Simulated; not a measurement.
**Ta_In (+2) in a 57-atom cell of In6WO12 (R-3)**

How does the lattice of In6WO12 (R-3) respond to Ta_In at charge +2, and which states lie at the filling edge? The model is a cell of 57 host atoms with 1 In taken out and 1 Ta put in.

Program: an electronic-structure code. Level of theory: plane-wave PAW DFT, PBEsol and r2SCAN; relaxation and single points of a defect supercell at fixed charge in a uniform background. Results are calculated unless marked as measured.

## 1. Set-up

The cell holds 57 atoms: 17 In, 1 Ta, 3 W and 36 O. Cell: a = 9.520 Å, b = 9.520 Å, c = 8.949 Å, α = 90.0°, β = 90.0°, γ = 120.0°. It derives from In6WO12 (space group R-3). Nearest the centre at fractional (0.633, 0.550, 0.689): Ta5 at 0.00 Å, O38 at 2.08 Å, O24 at 2.11 Å, O56 at 2.21 Å, O33 at 2.23 Å, O26 at 2.25 Å, O53 at 2.29 Å, O47 at 2.82 Å. The cell carries charge +2.

Screening for the image-charge correction: ε∞ = (5.58, 5.58, 5.24), ε0 = (50.41, 50.41, 19.21), computed on the host (DFPT, PBEsol).

The cell's shortest repeat is 8.9 Å.

## 2. Relaxation, PBEsol

Each atom starts 0.05 Å or so off its site in a random direction. Forces are taken at one point at (¼, ¼, ¼). The cell holds 2 electrons fewer than the neutral one, with a uniform background that keeps it neutral on the whole.

qp2.relax/input.yaml reads:

```yaml
crystal:
  lattice:
    - [9.51987652, 0.0, 0.0]
    - [-4.75993826, 8.2444549, 5.0e-08]
    - [0.0, -5.0e-08, 8.94941617]
  atoms:
    - { symbol: In, position: [0.11707317, 0.41700908, 0.02246467] }
    - { symbol: In, position: [0.45040651, 0.08367575, 0.68913133] }
    - { symbol: In, position: [0.78373984, 0.75034242, 0.355798] }
    - { symbol: In, position: [0.29993591, 0.88292683, 0.02246467] }
    - { symbol: Ta, position: [0.63326924, 0.54959349, 0.68913133] }
    - { symbol: In, position: [0.96660258, 0.21626016, 0.355798] }
    - { symbol: In, position: [0.24965758, 0.03339742, 0.355798] }
    - { symbol: In, position: [0.58299092, 0.70006409, 0.02246467] }
    - { symbol: In, position: [0.91632425, 0.36673076, 0.68913133] }
    - { symbol: In, position: [0.21626016, 0.24965758, 0.644202] }
    - { symbol: In, position: [0.54959349, 0.91632425, 0.31086867] }
    - { symbol: In, position: [0.88292683, 0.58299092, 0.97753533] }
    - { symbol: In, position: [0.03339742, 0.78373984, 0.644202] }
    - { symbol: In, position: [0.36673076, 0.45040651, 0.31086867] }
    - { symbol: In, position: [0.70006409, 0.11707317, 0.97753533] }
    - { symbol: In, position: [0.08367575, 0.63326924, 0.31086867] }
    - { symbol: In, position: [0.41700908, 0.29993591, 0.97753533] }
    - { symbol: In, position: [0.75034242, 0.96660258, 0.644202] }
    - { symbol: W, position: [0.0, 0.0, 0.0] }
    - { symbol: W, position: [0.33333333, 0.66666667, 0.66666667] }
    - { symbol: W, position: [0.66666667, 0.33333333, 0.33333333] }
    - { symbol: O, position: [0.13396173, 0.44788141, 0.27185623] }
    - { symbol: O, position: [0.46729507, 0.11454807, 0.93852289] }
    - { symbol: O, position: [0.8006284, 0.78121474, 0.60518956] }
    - { symbol: O, position: [0.31391967, 0.86603827, 0.27185623] }
    - { symbol: O, position: [0.64725301, 0.53270493, 0.93852289] }
    - { symbol: O, position: [0.98058634, 0.1993716, 0.60518956] }
    - { symbol: O, position: [0.21878526, 0.01941366, 0.60518956] }
    - { symbol: O, position: [0.55211859, 0.68608033, 0.27185623] }
    - { symbol: O, position: [0.88545193, 0.35274699, 0.93852289] }
    - { symbol: O, position: [0.1993716, 0.21878526, 0.39481044] }
    - { symbol: O, position: [0.53270493, 0.88545193, 0.06147711] }
    - { symbol: O, position: [0.86603827, 0.55211859, 0.72814377] }
    - { symbol: O, position: [0.01941366, 0.8006284, 0.39481044] }
    - { symbol: O, position: [0.35274699, 0.46729507, 0.06147711] }
    - { symbol: O, position: [0.68608033, 0.13396173, 0.72814377] }
    - { symbol: O, position: [0.11454807, 0.64725301, 0.06147711] }
    - { symbol: O, position: [0.44788141, 0.31391967, 0.72814377] }
    - { symbol: O, position: [0.78121474, 0.98058634, 0.39481044] }
    - { symbol: O, position: [0.17331527, 0.49026817, 0.7856285] }
    - { symbol: O, position: [0.50664861, 0.15693484, 0.45229517] }
    - { symbol: O, position: [0.83998194, 0.8236015, 0.11896184] }
    - { symbol: O, position: [0.15693484, 0.65028623, 0.54770483] }
    - { symbol: O, position: [0.49026817, 0.3169529, 0.2143715] }
    - { symbol: O, position: [0.8236015, 0.98361957, 0.88103816] }
    - { symbol: O, position: [0.01638043, 0.83998194, 0.88103816] }
    - { symbol: O, position: [0.34971377, 0.50664861, 0.54770483] }
    - { symbol: O, position: [0.6830471, 0.17331527, 0.2143715] }
    - { symbol: O, position: [0.16001806, 0.1763985, 0.88103816] }
    - { symbol: O, position: [0.49335139, 0.84306516, 0.54770483] }
    - { symbol: O, position: [0.82668473, 0.50973183, 0.2143715] }
    - { symbol: O, position: [0.1763985, 0.01638043, 0.11896184] }
    - { symbol: O, position: [0.50973183, 0.6830471, 0.7856285] }
    - { symbol: O, position: [0.84306516, 0.34971377, 0.45229517] }
    - { symbol: O, position: [0.3169529, 0.82668473, 0.7856285] }
    - { symbol: O, position: [0.65028623, 0.49335139, 0.45229517] }
    - { symbol: O, position: [0.98361957, 0.16001806, 0.11896184] }
  host:
    repeats: [1, 1, 1]
    atoms:
      - { symbol: In, position: [0.11707317, 0.41700908, 0.02246467] }
      - { symbol: In, position: [0.45040651, 0.08367575, 0.68913133] }
      # ... 55 more atoms of the perfect host
total_charge: 2
basis:
  ecutwfc: 420
  xc_grid: 2
hamiltonian:
  xc: pbesol
kpoints:
  mp_grid: { grid: [1, 1, 1], shift: [0.25, 0.25, 0.25] }
scf:
  occupations: { method: fixed }
  max_iter: 60
output:
  forces: true
  charged_corrections:
    epsilon: [5.58, 5.58, 5.24]
    static_epsilon: [50.41, 50.41, 19.21]
    defect_position: [0.633269, 0.549593, 0.689131]
relax:
  f_tol: 0.02
  max_steps: 80
  random_displacement: { amplitude: 0.05, seed: 7566 }
checkpoint:
  write: "../qp2.relax.run"
  compress: false
  write_wavefunctions: true
  write_every: 100000
```

Launch:

```bash
$ dft run input.yaml --threads 4 --pin off --max-ram 7536MiB --backend cpu --events-out ev --progress --plain --runs-dir out
```

Numbers of over 12 decimals in the logs are rounded to 6 here.

The program printed:

```text
[... repeated set-up lines and file paths are left out, and long positions are rounded to six places ...]
Engine: dft, aarch64-unknown-linux-gnu
Pseudopotentials: kind: paw
Pseudopotential: In, paw, valence charge 13, recommended cutoff 420 eV (normal), In.paw
Pseudopotential: Ta, paw, valence charge 13, recommended cutoff 420 eV (normal), Ta.paw
Pseudopotential: W, paw, valence charge 14, recommended cutoff 420 eV (normal), W.paw
Pseudopotential: O, paw, valence charge 6, recommended cutoff 420 eV (normal), O.paw
Functional definition: PBEsol
  exchange = pbesol_x
  correlation = pbesol_c
Crystal: 57 atoms, lattice volume = 702.406 Å³
Basis set: ecut = 420 eV, 13709 PW (Γ), exchange–correlation on 128×128×120 points (8 copies of the dense FFT grid, shifted against one another)
Bands: 302, of which v1, the nominal top of the filled ones, is band 245 counted from 1 (244 counted from 0)
Symmetry: 1 space group operations
k-points: 1
Non-local potential: In, projectors of the file, l = 0: 2, l = 1: 2, l = 2: 2, l = 3: 2
Non-local potential: Ta, projectors of the file, l = 0: 3, l = 1: 2, l = 2: 2, l = 3: 1
Non-local potential: W, projectors of the file, l = 0: 3, l = 1: 2, l = 2: 2, l = 3: 1
Non-local potential: O, projectors of the file, l = 0: 2, l = 1: 2, l = 2: 1
PAW form: soft (Blöchl's): semilocal exchange-correlation on the pseudo side does not see the compensation charge
PAW frozen core: In, regenerated for the run's functional, and the local potential with it (the file was generated under x = pbe(κ = 0.804, μ = 0.219515), c = pbe(β = 0.066725))
PAW frozen core: Ta, regenerated for the run's functional, and the local potential with it (the file was generated under x = pbe(κ = 0.804, μ = 0.219515), c = pbe(β = 0.066725))
PAW frozen core: W, regenerated for the run's functional, and the local potential with it (the file was generated under x = pbe(κ = 0.804, μ = 0.219515), c = pbe(β = 0.066725))
PAW frozen core: O, regenerated for the run's functional, and the local potential with it (the file was generated under x = pbe(κ = 0.804, μ = 0.219515), c = pbe(β = 0.066725))
PAW one-centre angular grid: In, 590 points (default); XC on 64 Gauss nodes
PAW one-centre angular grid: Ta, 590 points (default); XC on 64 Gauss nodes
PAW one-centre angular grid: W, 590 points (default); XC on 64 Gauss nodes
PAW one-centre angular grid: O, 110 points (default); XC on 64 Gauss nodes
Initial density: superposition of atomic densities (neutral atoms scaled as one to the charged cell's electrons: chi_scale 0, normalization atom), corrected by the library's trained network
Initial wavefunctions: pseudopotential atomic-orbital guess
Functional: x = pbesol(κ = 0.804, μ = 0.123457), c = pbesol(β = 0.046)
SCF iter   1: F=—  HF=-154729.184516 eV  |F-HF|=—  |Δ(HF+E_count)|=         —  Δρ=1.28e-2  dr2=1.70e0  ethr=1.77e-3  ⟨swp⟩=5.0  Hψ=964  notcnv=0  defer=55
preconditioner: auto → Resta (q_TF=auto, 2.569 Å⁻¹)  ε∞=5.1  [insulator: Δε(μ)=2.356 eV  Ē_g=14.750 eV  n_scr=198 (ndim 8)  ℏωp=30.0 eV  f_vac=0.033  ε∞_Penn≈5.1]
SCF iter   2: F=—  HF=-154728.783680 eV  |F-HF|=—  |Δ(HF+E_count)|=   4.01e-1  Δρ=3.76e-3  dr2=2.04e-1  ethr=3.47e-4  ⟨swp⟩=3.0  Hψ=405  notcnv=0  defer=55
SCF iter   3: F=—  HF=-154728.743070 eV  |F-HF|=—  |Δ(HF+E_count)|=   4.06e-2  Δρ=1.98e-3  dr2=3.42e-2  ethr=4.16e-5  ⟨swp⟩=3.0  Hψ=364  notcnv=0  defer=55
SCF iter   4: F=—  HF=-154728.733130 eV  |F-HF|=—  |Δ(HF+E_count)|=   9.94e-3  Δρ=8.40e-4  dr2=5.42e-3  ethr=6.97e-6  ⟨swp⟩=2.0  Hψ=364  notcnv=0  defer=55
SCF iter   5: F=—  HF=-154728.732724 eV  |F-HF|=—  |Δ(HF+E_count)|=   4.06e-4  Δρ=4.63e-4  dr2=1.49e-3  ethr=1.11e-6  ⟨swp⟩=2.0  Hψ=546  notcnv=0  defer=55
SCF iter   6: F=—  HF=-154728.732481 eV  |F-HF|=—  |Δ(HF+E_count)|=   2.43e-4  Δρ=1.45e-4  dr2=1.31e-4  ethr=3.04e-7  ⟨swp⟩=2.0  Hψ=468  notcnv=0  defer=55
SCF iter   7: F=—  HF=-154728.732508 eV  |F-HF|=—  |Δ(HF+E_count)|=   2.77e-5  Δρ=6.15e-5  dr2=2.83e-5  ethr=2.68e-8  ⟨swp⟩=2.0  Hψ=448  notcnv=0  defer=55
SCF iter   8: F=-154728.732509 eV  HF=-154728.732511 eV  |F-HF|=2.02e-6  |Δ(HF+E_count)|=   2.43e-6  Δρ=2.93e-5  dr2=6.09e-6  ethr=2.04e-9  ⟨swp⟩=4.0  Hψ=898  notcnv=0
SCF 1 converged in 8 iterations: F = -154728.732509 eV  dr2 = 6.09e-6
  greatest PAW one-centre occupation: 1.000 electrons in one spin orbital (limit 2), on the W atom at site 20 (counted from 0), in its partial waves of l = 0
relax step   1: F+E_penalty+E_count = -154728.73250877 eV  Δ(F+E_penalty+E_count) = +0.000e0 eV  max|allowed force component| = 3.848e0 eV/Å  Δτ_max = 0.0000 Å  (8 SCF iters, dr2 threshold 1.00e-5 eV, accepted)
[... the SCF cycles and remarks between the steps are left out from here to the last step ...]
relax step   2: F+E_penalty+E_count = -154731.65182526 eV  Δ(F+E_penalty+E_count) = -2.919e0 eV  max|allowed force component| = 7.736e-1 eV/Å  Δτ_max = 0.1948 Å  (7 SCF iters, dr2 threshold 1.00e-4 eV, accepted)
relax step   3: F+E_penalty+E_count = -154731.92707606 eV  Δ(F+E_penalty+E_count) = -2.753e-1 eV  max|allowed force component| = 4.531e-1 eV/Å  Δτ_max = 0.0847 Å  (6 SCF iters, dr2 threshold 3.74e-5 eV, accepted)
relax step   4: F+E_penalty+E_count = -154732.05195559 eV  Δ(F+E_penalty+E_count) = -1.249e-1 eV  max|allowed force component| = 5.946e-1 eV/Å  Δτ_max = 0.2000 Å  (8 SCF iters, dr2 threshold 1.28e-5 eV, accepted)
relax step   5: F+E_penalty+E_count = -154732.11690066 eV  Δ(F+E_penalty+E_count) = -6.495e-2 eV  max|allowed force component| = 3.257e-1 eV/Å  Δτ_max = 0.0538 Å  (6 SCF iters, dr2 threshold 1.00e-4 eV, accepted)
relax step   6: F+E_penalty+E_count = -154732.13252131 eV  Δ(F+E_penalty+E_count) = -1.562e-2 eV  max|allowed force component| = 3.155e-1 eV/Å  Δτ_max = 0.1391 Å  (6 SCF iters, dr2 threshold 3.18e-5 eV, accepted)
relax step   7: F+E_penalty+E_count = -154732.14504831 eV  Δ(F+E_penalty+E_count) = -1.253e-2 eV  max|allowed force component| = 9.435e-2 eV/Å  Δτ_max = 0.0437 Å  (5 SCF iters, dr2 threshold 2.99e-5 eV, accepted)
relax step   8: F+E_penalty+E_count = -154732.14857598 eV  Δ(F+E_penalty+E_count) = -3.528e-3 eV  max|allowed force component| = 3.407e-2 eV/Å  Δτ_max = 0.0256 Å  (7 SCF iters, dr2 threshold 7.96e-7 eV, accepted)
relax step   9: F+E_penalty+E_count = -154732.14907437 eV  Δ(F+E_penalty+E_count) = -4.984e-4 eV  max|allowed force component| = 5.898e-2 eV/Å  Δτ_max = 0.0062 Å  (7 SCF iters, accepted)
relax step  10: F+E_penalty+E_count = -154732.14940162 eV  Δ(F+E_penalty+E_count) = -3.272e-4 eV  max|allowed force component| = 1.094e-2 eV/Å  Δτ_max = 0.0035 Å  (6 SCF iters, dr2 threshold 4.54e-7 eV, accepted)
iter 1 solved again at ethr=2.56e-11 eV; its pass at ethr=3.10e-3 eV (dr2=1.26e-7 eV) is discarded
SCF iter   1: F=—  HF=-154732.149484 eV  |F-HF|=—  |Δ(HF+E_count)|=         —  Δρ=4.85e-6  dr2=1.26e-7  ethr=2.56e-11  ⟨swp⟩=1.0  Hψ=754  notcnv=0  defer=49
SCF iter   2: F=-154732.149402 eV  HF=-154732.149402 eV  |F-HF|=2.62e-9  |Δ(HF+E_count)|=   8.27e-5  Δρ=2.42e-6  dr2=3.97e-8  ethr=2.04e-11  ⟨swp⟩=2.0  Hψ=1046  notcnv=0
SCF 11 converged in 2 iterations: F = -154732.149402 eV  dr2 = 3.97e-8
relax step  11: F+E_penalty+E_count = -154732.14940166 eV  Δ(F+E_penalty+E_count) = -3.912e-8 eV  max|allowed force component| = 1.096e-2 eV/Å  Δτ_max = 0.0000 Å  (2 SCF iters, accepted)
NSCF: frozen V_eff on 1 k-points
the band table was solved once a step of the walk had ended and its energy, with any forces and stress, was formed, with the checks that follow a solve (1238 applications of the Hamiltonian). They found nothing against the state; [...]
SCF converged after 2 iterations
Free energy (F): -154732.149402 eV
Harris-Foulkes:  -154732.149402 eV  (|F-HF|=2.62e-9)
Internal energy: -154732.149402 eV  (E = F + TS)
E sigma→0 (E₀):  -154732.149402 eV
Fermi energy:    9.027809 eV
--- Per-component energies (eV) ---
  E_band       = -795.167563
  E_kinetic    = 12125.174664
  E_local      = -32123.010971  (includes V_loc(G=0)·N_el)
  E_nonlocal   = 8080.636546
  E_hartree    = 12053.172808
  E_xc         = -7204.958596
  E_vxc        = -5912.792074  (∫ρ·V_xc dr)
  E_paw        = -108586.542088  (= ΣΔE_a)
  E_vpaw       = -7071.610779  (= ΣTr[D̂ρ^β])
  E_aug_tail   = 0.087386  (compensation charges beyond the density's cutoff)
  E_ewald      = -39082.868881
  E_core_change = 6.159730  (= ΣΔE_core)
  E_smearing   = -0.000000  (= −TS)
  E_closure    = 0.000000  (closes the sum)
  E_deformation_potential = 35.742555  (in the stress; not in F)
  Σ components = -154732.149402   (vs F -154732.149402, Δ=0.00e0)
--- Forces (eV/Å), atoms counted from 1 ---
  atom   1  In     0.00019614     0.00033594    -0.00174962
  atom   2  In     0.00210888    -0.00069480     0.00141159
  [... 2 atoms left out ...]
  atom   5  Ta     0.00141759     0.00322746     0.00324030
  [... 7 atoms left out ...]
  atom  13  In     0.00418063    -0.00097502    -0.00052102
  [... 3 atoms left out ...]
  atom  17  In     0.00146482    -0.00042114     0.00244794
  [... 6 atoms left out ...]
  atom  24  O     -0.00258867    -0.00196939     0.00094155
  [... 1 atom left out ...]
  atom  26  O     -0.00032679     0.00128462    -0.00341659
  [... 6 atoms left out ...]
  atom  33  O      0.00136054     0.00332934     0.00209133
  [... 4 atoms left out ...]
  atom  38  O     -0.00376966    -0.00547595     0.00295648
  [... 8 atoms left out ...]
  atom  47  O     -0.00196127     0.00043338     0.00211737
  [... 5 atoms left out ...]
  atom  53  O      0.00343498    -0.00221503     0.00029030
  [... 2 atoms left out ...]
  atom  56  O      0.00120656     0.00314615    -0.00025558
  [... 1 atom left out ...]
  max |Σ_I F_I| component: 2.00e-5 eV/Å
--- Charged-cell corrections in eV (Makov–Payne, q = +2.000 e, ε = [50.410, 50.410, 19.210]) ---
  F (periodic)     = -154732.149402  (uncorrected; the corrections below are reported, never added to it)
  E_corr1          = +0.230572  (monopole, q²α_M/2ε̄L, of the cell on which ε is isotropic)
  F Makov-Payne    = -154731.918830  (F + E_corr1; no measured alignment; for a localised charge, not one spread in a band: unchecked)
  no potential alignment in this run, which stands beside a crystal: run the host's input off dft write-host-input, and read the two finished runs by dft place-levels (neither reads a slab, a wire or a sheet, whose cell leaves a vacuum)
--- Band table (eV) ---
  k-point 0: bands = ["-65.2043", "-65.1282", "-65.1091", "-58.5239", [... 294 left out ...] "18.4796", "18.5587", "18.6888", "18.7639"]
--- Relaxed structure (11 steps of the walk, 11 accepted, 0 SCFs on fresh bases) ---
  F+E_penalty+E_count = -154732.14940166 eV   max|allowed force component| = 1.096e-2 eV/Å
  atoms:
    - { symbol: In, position: [0.118176, 0.422232, 0.021376] }
    - { symbol: In, position: [0.449864, 0.080895, 0.690963] }
    [... 2 atoms left out ...]
    - { symbol: Ta, position: [0.614058, 0.545845, 0.682464] }
    [... 7 atoms left out ...]
    - { symbol: In, position: [0.019184, 0.784752, 0.646041] }
    [... 3 atoms left out ...]
    - { symbol: In, position: [0.414238, 0.296012, 0.984530] }
    [... 6 atoms left out ...]
    - { symbol: O, position: [0.781060, 0.769086, 0.605239] }
    [... 1 atom left out ...]
    - { symbol: O, position: [0.642738, 0.530038, 0.919530] }
    [... 6 atoms left out ...]
    - { symbol: O, position: [0.836768, 0.546314, 0.717172] }
    [... 4 atoms left out ...]
    - { symbol: O, position: [0.460622, 0.318441, 0.719051] }
    [... 8 atoms left out ...]
    - { symbol: O, position: [0.387883, 0.511967, 0.561493] }
    [... 5 atoms left out ...]
    - { symbol: O, position: [0.520409, 0.670855, 0.781402] }
    [... 2 atoms left out ...]
    - { symbol: O, position: [0.644822, 0.486968, 0.471828] }
    [... 1 atom left out ...]
```

Elapsed: 1.9 min, on 4 threads of Arm Neoverse V1, shared host; peak memory 1.5 GiB; 7 min of CPU time.

Relaxation path:

```
step  energy less that of the first step (eV)  largest force component (eV/Å)
   1                                   0.0000                          3.8481
   2                                  -2.9193                          0.7736
   3                                  -3.1946                          0.4531
   4                                  -3.3194                          0.5946
   5                                  -3.3844                          0.3257
   6                                  -3.4000                          0.3155
   7                                  -3.4125                          0.0943
   8                                  -3.4161                          0.0341
   9                                  -3.4166                          0.0590
  10                                  -3.4169                          0.0109
  11                                  -3.4169                          0.0110
```

The atoms that moved most (Å, from the sites as typed, ahead of the random displacement, the mean shift of all atoms taken out):

```
atom      dx      dy      dz  length
 O47   0.336   0.047   0.126   0.362
 O33  -0.253  -0.045  -0.096   0.274
 O55   0.193  -0.064   0.106   0.230
 O51  -0.145   0.151   0.082   0.225
 O53   0.158  -0.098  -0.036   0.189
 O56  -0.024  -0.050   0.177   0.185
 Ta5  -0.167  -0.028  -0.057   0.179
 O26  -0.032  -0.019  -0.168   0.172
```

The largest force component ends at 0.0110 eV/Å, within the tolerance of 0.02 eV/Å. The energy fell by 3.42 eV, counted from the randomly displaced start.

Neighbours of Ta5 at the end:

```
atom  distance (Å)
 O38         1.940
 O53         2.014
 O56         2.029
 O24         2.035
 O33         2.141
 O26         2.154
 O47         2.284
In13         3.374
```

(Part 1 of 2 ends here.)

[Logs are printed without paths, hosts, clocks, repeated set-up lines and the standing remarks that a program may print on its own settings, such as how far it seeks lower states.]

[Hosts, paths, dates, database ids (printed as entryN), source tags and the programs' standing remarks are cut or masked in the printed files.]

[A defect's name tells the site on which it was built; relaxed atoms can leave that site.]

[For some hosts the program warned that the k-mesh of the response run may be too coarse for force constants and the static dielectric constant; such warnings are not shown here.]
